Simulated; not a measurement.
# Charge state +1 of Cu_i (void) in SiC (P6_3mc), part 2 of 2

Wanted: the geometry of Cu_i (void) at charge +1 in SiC (P6_3mc), and the states that it brings. We take a cell of 108 host atoms with 1 Cu put in.

Plane-wave PAW DFT, r2SCAN; relaxation and single points of a defect supercell at fixed charge in a uniform background.

So far: The structure; Relaxing the atoms, r2SCAN.

**3. Single point on the relaxed structure**

Level of this step: plane-wave PAW DFT, r2SCAN; single point of a charged defect supercell on the structure relaxed with r2SCAN; PAW set soft_1.

The relaxed structure is kept and the sampling changed to a 2×2×2 shifted mesh. This run also reports how far each state near the gap is spread.

The sampling is now a 2×2×2 shifted mesh.

qp1.point/input.yaml reads:

```yaml
crystal:
  checkpoint: "../qp1.relax.run"
  host: checkpoint
total_charge: 1
basis:
  ecutwfc: 500
  xc_grid: 2
hamiltonian:
  xc: r2scan
  pseudopotentials: { kind: paw, paw: { folder: soft_1 } }
kpoints:
  mp_grid: { grid: [2, 2, 2], shift: [0.5, 0.5, 0.5] }
scf:
  occupations: { method: fermi_dirac, width: 0.01 }
  max_iter: 60
output:
  forces: true
  eigenvalues: true
  charged_corrections:
    epsilon: [7.09, 7.09, 7.35]
    static_epsilon: [10.43, 10.43, 10.95]
    defect_position: [0.111111, 0.222222, 0.437048]
  eigenstates: { localisation: true }
  populations: true
  band_densities: [{ bands: [v1, v1] }, { bands: [c1, c1] }]
  write_density: true
  write_potential: true
  volumetric_format: npy
checkpoint:
  read: "../qp1.relax.run"
  write: "../qp1.point.run"
  compress: false
  write_wavefunctions: false
  write_every: 100000
```

Run with:

```
$ dft run input.yaml --threads 4 --pin off --max-ram 15073MiB --backend cpu --events-out ev --progress --plain --runs-dir out
```

Numbers of over 12 decimals in the logs are rounded to 6 here.

Output:

```text
[...]
crystal.checkpoint: the structure is that of <dir>, a `relax` run, at its step 10: its result, under r2scan at a charge of 1 e; 109 atoms read, 0 with a starting moment; crystal.structure_sha256 for this input is
[...]
Crystal: 109 atoms, lattice volume = 1116.095 Å³
Basis set: ecut = 500 eV, 28399 PW (Γ), exchange–correlation on 144×144×240 points (8 copies of the dense FFT grid, shifted against one another)
Bands: 334, of which v1, the nominal top of the filled ones, is band 225 counted from 1 (224 counted from 0)
Symmetry: 1 space group operations
[...]
k-points: 4 of 8 (time reversal used)
[...]
SCF iter   8: F=-54768.925351 eV  HF=-54768.925351 eV  |F-HF|=2.70e-8  |Δ(HF+E_count)|=   7.85e-9  Δρ=1.25e-6  dr2=3.76e-8  dr2_τ=3.48e-9  ethr=2.22e-11  ⟨swp⟩=14.2  Hψ=9303  notcnv=0
SCF 1 converged in 8 iterations: F = -54768.925351 eV  dr2 = 3.76e-8
[...]
SCF converged after 8 iterations
Free energy (F): -54768.925351 eV
[...]
Internal energy: -54768.925351 eV  (E = F + TS)
E sigma→0 (E₀):  -54768.925351 eV
Fermi energy:    10.887939 eV
[...]
--- Forces (eV/Å), atoms counted from 1 ---
  atom   1  Si     0.04301738    -0.02325168     0.03367969
  atom   2  Si    -0.02248585     0.01525232     0.02118112
  [... 2 atoms left out ...]
  atom   5  Si     0.04552597    -0.02815931     0.05419341
  [... 2 atoms left out ...]
  atom   8  C      0.14148961     0.00047515    -0.06968331
  [... 2 atoms left out ...]
  atom  11  C     -0.02942935     0.01647323    -0.03152670
  [... 5 atoms left out ...]
  atom  17  Si     0.03276272    -0.01836330     0.03110476
  [... 2 atoms left out ...]
  atom  20  C      0.03506701    -0.02030129    -0.03314711
  [... 2 atoms left out ...]
  atom  23  C     -0.05332656    -0.00395259    -0.01184371
  [... 29 atoms left out ...]
  atom  53  Si     0.04900592    -0.02769905     0.05530674
  [... 2 atoms left out ...]
  atom  56  C      0.06750461    -0.12285105    -0.07685996
  [... 26 atoms left out ...]
  atom  83  C     -0.02316984     0.03436982    -0.01185299
  [... 25 atoms left out ...]
  atom 109  Cu    -0.00790119     0.00262644    -0.01034833
  max |Σ_I F_I| component: 4.03e-2 eV/Å
[...]
F Makov-Payne    = n/a  (the rows are of the electrons' constant alone; dft place-levels tells what screens the charge)
[...]
--- Band table (eV) ---
[...]
[... further k-points left out ...]
--- Löwdin populations: 109 sites ---
  site symbol       q [e]
     0     Si      2.9250
     1     Si      3.0063
  [... 2 atoms left out ...]
     4     Si      3.0387
  [... 2 atoms left out ...]
     7      C      4.9976
  [... 2 atoms left out ...]
    10      C      4.9553
  [... 5 atoms left out ...]
    16     Si      3.0391
  [... 2 atoms left out ...]
    19      C      4.9982
  [... 2 atoms left out ...]
    22      C      4.9562
  [... 29 atoms left out ...]
    52     Si      3.0384
  [... 2 atoms left out ...]
    55      C      4.9977
  [... 26 atoms left out ...]
    82      C      4.9562
  [... 25 atoms left out ...]
   108     Cu     18.0306
  spilling = 0.010011 (of n_electrons = 450.000000)
--- Band densities, each state counted as filled ---
  window                                       electrons  max residual (eV)  cut levels
  bands: [v1, v1]                               2.000000             3.1e-9           0
  bands: [c1, c1]                               2.000000             4.6e-4           0
```

Elapsed: 3.7 min, on 4 threads of Arm Neoverse V1, shared host; peak memory 8.1 GiB; 15 min of CPU time.

The column dr2 measures how far the density is from self-consistency, as an energy; F and HF (Harris–Foulkes) agree once it is small.

Under r2SCAN at a 2×2×2 shifted mesh the largest force component on this structure is 0.14 eV/Å, so it isn't at rest in these settings.

From eigenstates.tsv, first k-point; energies on the run's zero. The participation number counts the atoms that a state is spread over, of 109; bands count from 0.

```tsv
spin	band	energy (eV)	occupation	participation	largest share on	share
both	219	8.968	2.00	48.0	Cu109	0.08
both	220	9.082	2.00	59.8	Cu109	0.06
both	221	9.171	2.00	73.3	Cu109	0.04
both	222	9.209	2.00	60.0	Cu109	0.06
both	223	9.277	2.00	66.0	Cu109	0.06
both	224	9.394	2.00	75.3	Cu109	0.04
both	225	12.277	0.00	70.1	Cu109	0.06
both	226	12.419	0.00	100.8	Si88	0.02
both	227	12.674	0.00	93.3	Si52	0.02
both	228	12.719	0.00	94.9	Si40	0.02
both	229	12.925	0.00	99.4	Cu109	0.02
```

Under r2SCAN at the first k-point of a 2×2×2 shifted mesh, the highest filled state is spread over 75 of 109 atoms, and the lowest empty one, 2.88 eV above it, is spread over 70 of 109 atoms.

Löwdin populations of the atoms near the centre, and their excess over far atoms of the same element, which can also hold differences between inequivalent host sites (the log counts sites from 0):

```tsv
atom	distance from the centre (Å)	electrons	excess
Cu109	0.35	18.031	-
C56	2.08	4.998	0.023
C8	2.08	4.998	0.023
C20	2.09	4.998	0.024
Si53	2.11	3.038	0.105
Si5	2.11	3.039	0.105
Si17	2.12	3.039	0.105
C11	2.40	4.955	-0.019
```

Smooth density of the highest filled band in the ac plane at fractional y = 0.222, through the centre, with atoms of Si and C and Cu within 0.45 Å of it.

Values in units of 1e-2 Å⁻³, 13 rows by 16 columns, each cell a mean:
```
0.1 0.1 0.0 0.0 0.1 0.1 0.1 0.0 0.0 0.1 0.1 0.1 0.1 0.0 0.0 0.1
0.1 0.0 0.1 0.3 0.4 0.2 0.1 0.0 0.2 0.4 0.3 0.1 0.0 0.1 0.4 0.3
0.1 0.2 0.1 0.1 0.1 0.1 0.1 0.2 0.1 0.1 0.1 0.1 0.2 0.1 0.1 0.1
0.3 0.8 0.6 0.1 0.0 0.1 0.6 0.7 0.3 0.0 0.1 0.5 0.9 0.5 0.1 0.0
0.1 0.2 0.3 0.1 0.0 0.0 0.1 0.3 0.2 0.0 0.0 0.1 0.3 0.3 0.1 0.0
0.1 0.0 0.0 0.1 0.2 0.1 0.0 0.0 0.0 0.1 0.2 0.0 0.0 0.0 0.1 0.2
0.1 0.0 0.0 0.0 0.1 0.1 0.0 0.0 0.0 0.1 0.1 0.0 0.0 0.0 0.1 0.2
0.6 7.8 6.4 0.4 0.3 0.3 0.1 0.0 0.1 0.2 0.1 0.0 0.0 0.1 0.3 0.3
0.1 0.1 0.1 0.2 0.6 0.4 0.1 0.0 0.1 0.3 0.2 0.0 0.0 0.2 0.6 0.5
0.1 0.0 0.0 0.0 0.1 0.1 0.0 0.0 0.0 0.0 0.1 0.0 0.0 0.0 0.0 0.1
0.2 0.0 0.0 0.2 0.3 0.3 0.1 0.0 0.1 0.2 0.3 0.1 0.0 0.1 0.2 0.3
0.0 0.2 0.3 0.1 0.0 0.0 0.2 0.3 0.2 0.0 0.0 0.1 0.4 0.3 0.1 0.0
0.3 0.8 0.7 0.2 0.1 0.2 0.7 0.8 0.4 0.1 0.1 0.6 1.1 0.7 0.2 0.1
```
Columns run along a (9.2 Å), rows up along c (15.1 Å). Atoms in or near the plane, at fractional coordinates: Si at (0.11, 0.83), Si at (0.11, 0.17), C at (0.11, 0.71), C at (0.11, 0.04), Si at (0.44, 0.83), Si at (0.45, 0.17), C at (0.44, 0.71), C at (0.44, 0.04), Si at (0.78, 0.83), Si at (0.78, 0.17), C at (0.78, 0.71), C at (0.78, 0.04), Cu at (0.11, 0.41).

Smooth density of the lowest empty band in the ac plane at fractional y = 0.222, through the centre, with atoms of Si and C and Cu within 0.45 Å of it.

Ten steps, logarithmic in the rise over the least value, from '_' (0.01 × 1e-2 Å⁻³) to '@' (3.58 × 1e-2 Å⁻³), each cell a mean:
```
....____..::------::______....::::::..____....::::::
::------------::::..............::::::::::..........
::--======--..__....::------::____::::----::::..____
....::::::::::..::::....::::::....::::::..::::::....
::::....--====------::....::::::::::::::..::----::::
..::::--------==----::..::--::::::::::::::--------::
..==++++++--::----------++==--::::::==++======--::..
==++****++::..--============------====++++==----====
++----::..::========--::..::==++++==----..__::==****
==--..__..::======--..____..::====--::..____::==++++
--::----::::==++++==--::::::::....::--::::::--++++==
**##%%%%%%**====++++++++++++++--::==++++++++++**==--
%%@@@@@@@@@@##----++++++++++++--::==++++++++++==::**
####@@@@####**----========----::::--========--::::++
--::==++::::::............________....__........__..
==++++++++==--::::::::::::::::....::::::::::......--
++**####****==----========----::::--========--::..==
==********++--__..--======----..__::--======--::__::
::==++++==--....::::--====--::____::--====--::::..__
----::::......::::::::::::::::....::::::::..::::----
====::::::--::::::--::....----------::::..::------==
::::::::::........::::......::::::::::::......::::::
..::======::______....::----..____..::------..______
..::======--::::::....::==--::::....::--==----::::..
```
Columns run along a (9.2 Å), rows up along c (15.1 Å). Atoms in or near the plane, at fractional coordinates: Si at (0.11, 0.83), Si at (0.11, 0.17), C at (0.11, 0.71), C at (0.11, 0.04), Si at (0.44, 0.83), Si at (0.45, 0.17), C at (0.44, 0.71), C at (0.44, 0.04), Si at (0.78, 0.83), Si at (0.78, 0.17), C at (0.78, 0.71), C at (0.78, 0.04), Cu at (0.11, 0.41).

Electrostatic potential energy in the ac plane at fractional y = 0.222, through the centre, with atoms of Si and C and Cu within 0.45 Å of it. With pseudopotentials it is smooth inside the atoms' cores, unlike the true potential.

Ten even steps from '_' (-34 eV) to '@' (13 eV), each cell a mean:
```
%%@@@@@@@@@@%%##%%%%@@@@@@@@%%####%%@@@@@@@@@@%%####
@@@@@@@@@@@@@@@@@@@@@@@@@@@@@@@@@@@@@@@@@@@@@@@@@@@@
@@##++++**%%@@@@@@%%##++++##@@@@@@@@%%**++**%%@@@@@@
##----==::**%%@@%%**::==----##@@@@%%==::++::==%%@@@@
%%==------**@@@@@@##------==##@@@@%%++::--::++%%@@@@
@@%%****%%@@@@@@@@@@%%****%%@@@@@@@@%%##**##%%@@@@@@
@@++____--%%@@@@@@%%--____++@@@@@@@@##..__..##@@@@@@
%%**--::++%%######%%++::--**%%####%%##==::==##%%####
%%@@@@@@@@@@%%##%%@@@@@@@@@@%%####%%@@@@@@@@@@%%####
@@@@@@@@@@@@@@@@@@@@@@@@@@@@@@@@@@@@@@@@@@@@@@@@@@@@
@@@@@@@@@@@@%%%%%%@@@@@@@@@@@@%%%%@@@@@@@@@@@@@@%%%%
%%@@@@@@@@%%%%####%%@@@@@@@@%%####%%@@@@@@@@@@%%####
%%##****##%%%%%%%%%%@@@@@@@@%%%%##%%@@@@@@@@@@%%%%%%
##::______**%%@@@@@@@@@@@@@@@@@@@@@@@@@@@@@@@@@@@@@@
##--____..**%%%%@@@@@@@@@@@@@@%%%%@@@@@@@@@@@@@@%%%%
%%%%####%%%%%%##%%%%@@@@@@@@%%####%%@@@@@@@@@@%%####
%%@@@@@@@@@@%%##%%%%@@@@@@@@%%####%%@@@@@@@@@@%%##%%
@@@@@@@@@@@@@@@@@@@@@@@@@@@@@@@@@@@@@@@@@@@@@@@@@@@@
@@##**++##%%@@@@@@%%##++**##@@@@@@@@%%**++**%%@@@@@@
##----==::**%%@@%%**::==----##@@@@%%==::++::==%%@@@@
##--------**@@@@@@**--------##@@@@%%++::--::++%%@@@@
@@%%****##@@@@@@@@@@##****%%@@@@@@@@%%##**##%%@@@@@@
@@++..__--%%@@@@@@%%--____++@@@@@@@@##::__::##@@@@@@
%%**::::++%%######%%++::::**%%####%%##--..--##%%####
```
Columns run along a (9.2 Å; values clipped at the 3rd and 97th percentile), rows up along c (15.1 Å). Atoms in or near the plane, at fractional coordinates: Si at (0.11, 0.83), Si at (0.11, 0.17), C at (0.11, 0.71), C at (0.11, 0.04), Si at (0.44, 0.83), Si at (0.45, 0.17), C at (0.44, 0.71), C at (0.44, 0.04), Si at (0.78, 0.83), Si at (0.78, 0.17), C at (0.78, 0.71), C at (0.78, 0.04), Cu at (0.11, 0.41).

From the caveats of place-levels on the r2SCAN run of this state at a 2×2×2 shifted mesh, each cut to its opening words:

- charge +1: how wide its charge is, is not read beside other atoms or cores, and a band state would take no correction

**4. Outcome**

```json
{
 "charge": "+1",
 "total moment": "none, the run has no spin polarisation",
 "energy gained in the first finished relaxation of this state as set up": "5.34 eV, from the start as set up",
 "largest displacement from the places given at the start": "0.35 Å",
 "neighbours of Cu109": "C 1.95, C 1.95, C 1.95, Si 2.27, Si 2.28, Si 2.28, Si 2.30, Si 2.30, Si 2.30 Å",
 "highest filled state at the first k-point": "spread over 75 of 109 atoms",
 "lowest empty state at the first k-point": "2.88 eV above it, spread over 70 of 109 atoms"
}
```

In words: At charge +1 the cell relaxes by 5.34 eV from its start (a figure that depends in part on that start) in its first finished relaxation; after the last one (r2SCAN) atoms stand up to 0.35 Å from the places given at the start; at the first k-point the highest filled state is spread over 75 of 109 atoms and the lowest empty one lies 2.88 eV above it. place-levels (r2SCAN) holds charge +1 at 0 μB, and puts (+2/+1) at 0.00 eV (with band filling) and (+1/0) at 2.40 eV above the valence top, with a gap of 2.37 eV. The energy fell by 5.335 eV from the randomly displaced start; against the sites as typed, Cu109 ends farthest off, by 0.35 Å, once the mean shift is taken out. Against a neutral run at the same places, place-levels reads the difference in charge as wide (2.79 Å where it is widest against the cell, wide from 1.39 Å); the carrier so read can be that of either run. Limits: r2SCAN makes the gap too small and tends to spread out bound carriers; force components of up to 0.14 eV/Å remain in a run at the final settings.

[Logs are printed without paths, hosts, clocks, repeated set-up lines and the standing remarks that a program may print on its own settings, such as how far it seeks lower states.]

[Hosts, paths, dates, database ids (printed as entryN), source tags and the programs' standing remarks are cut or masked in the printed files.]

[A defect's name tells the site on which it was built; relaxed atoms can leave that site.]

[For some hosts the program warned that the k-mesh of the response run may be too coarse for force constants and the static dielectric constant; such warnings are not shown here.]
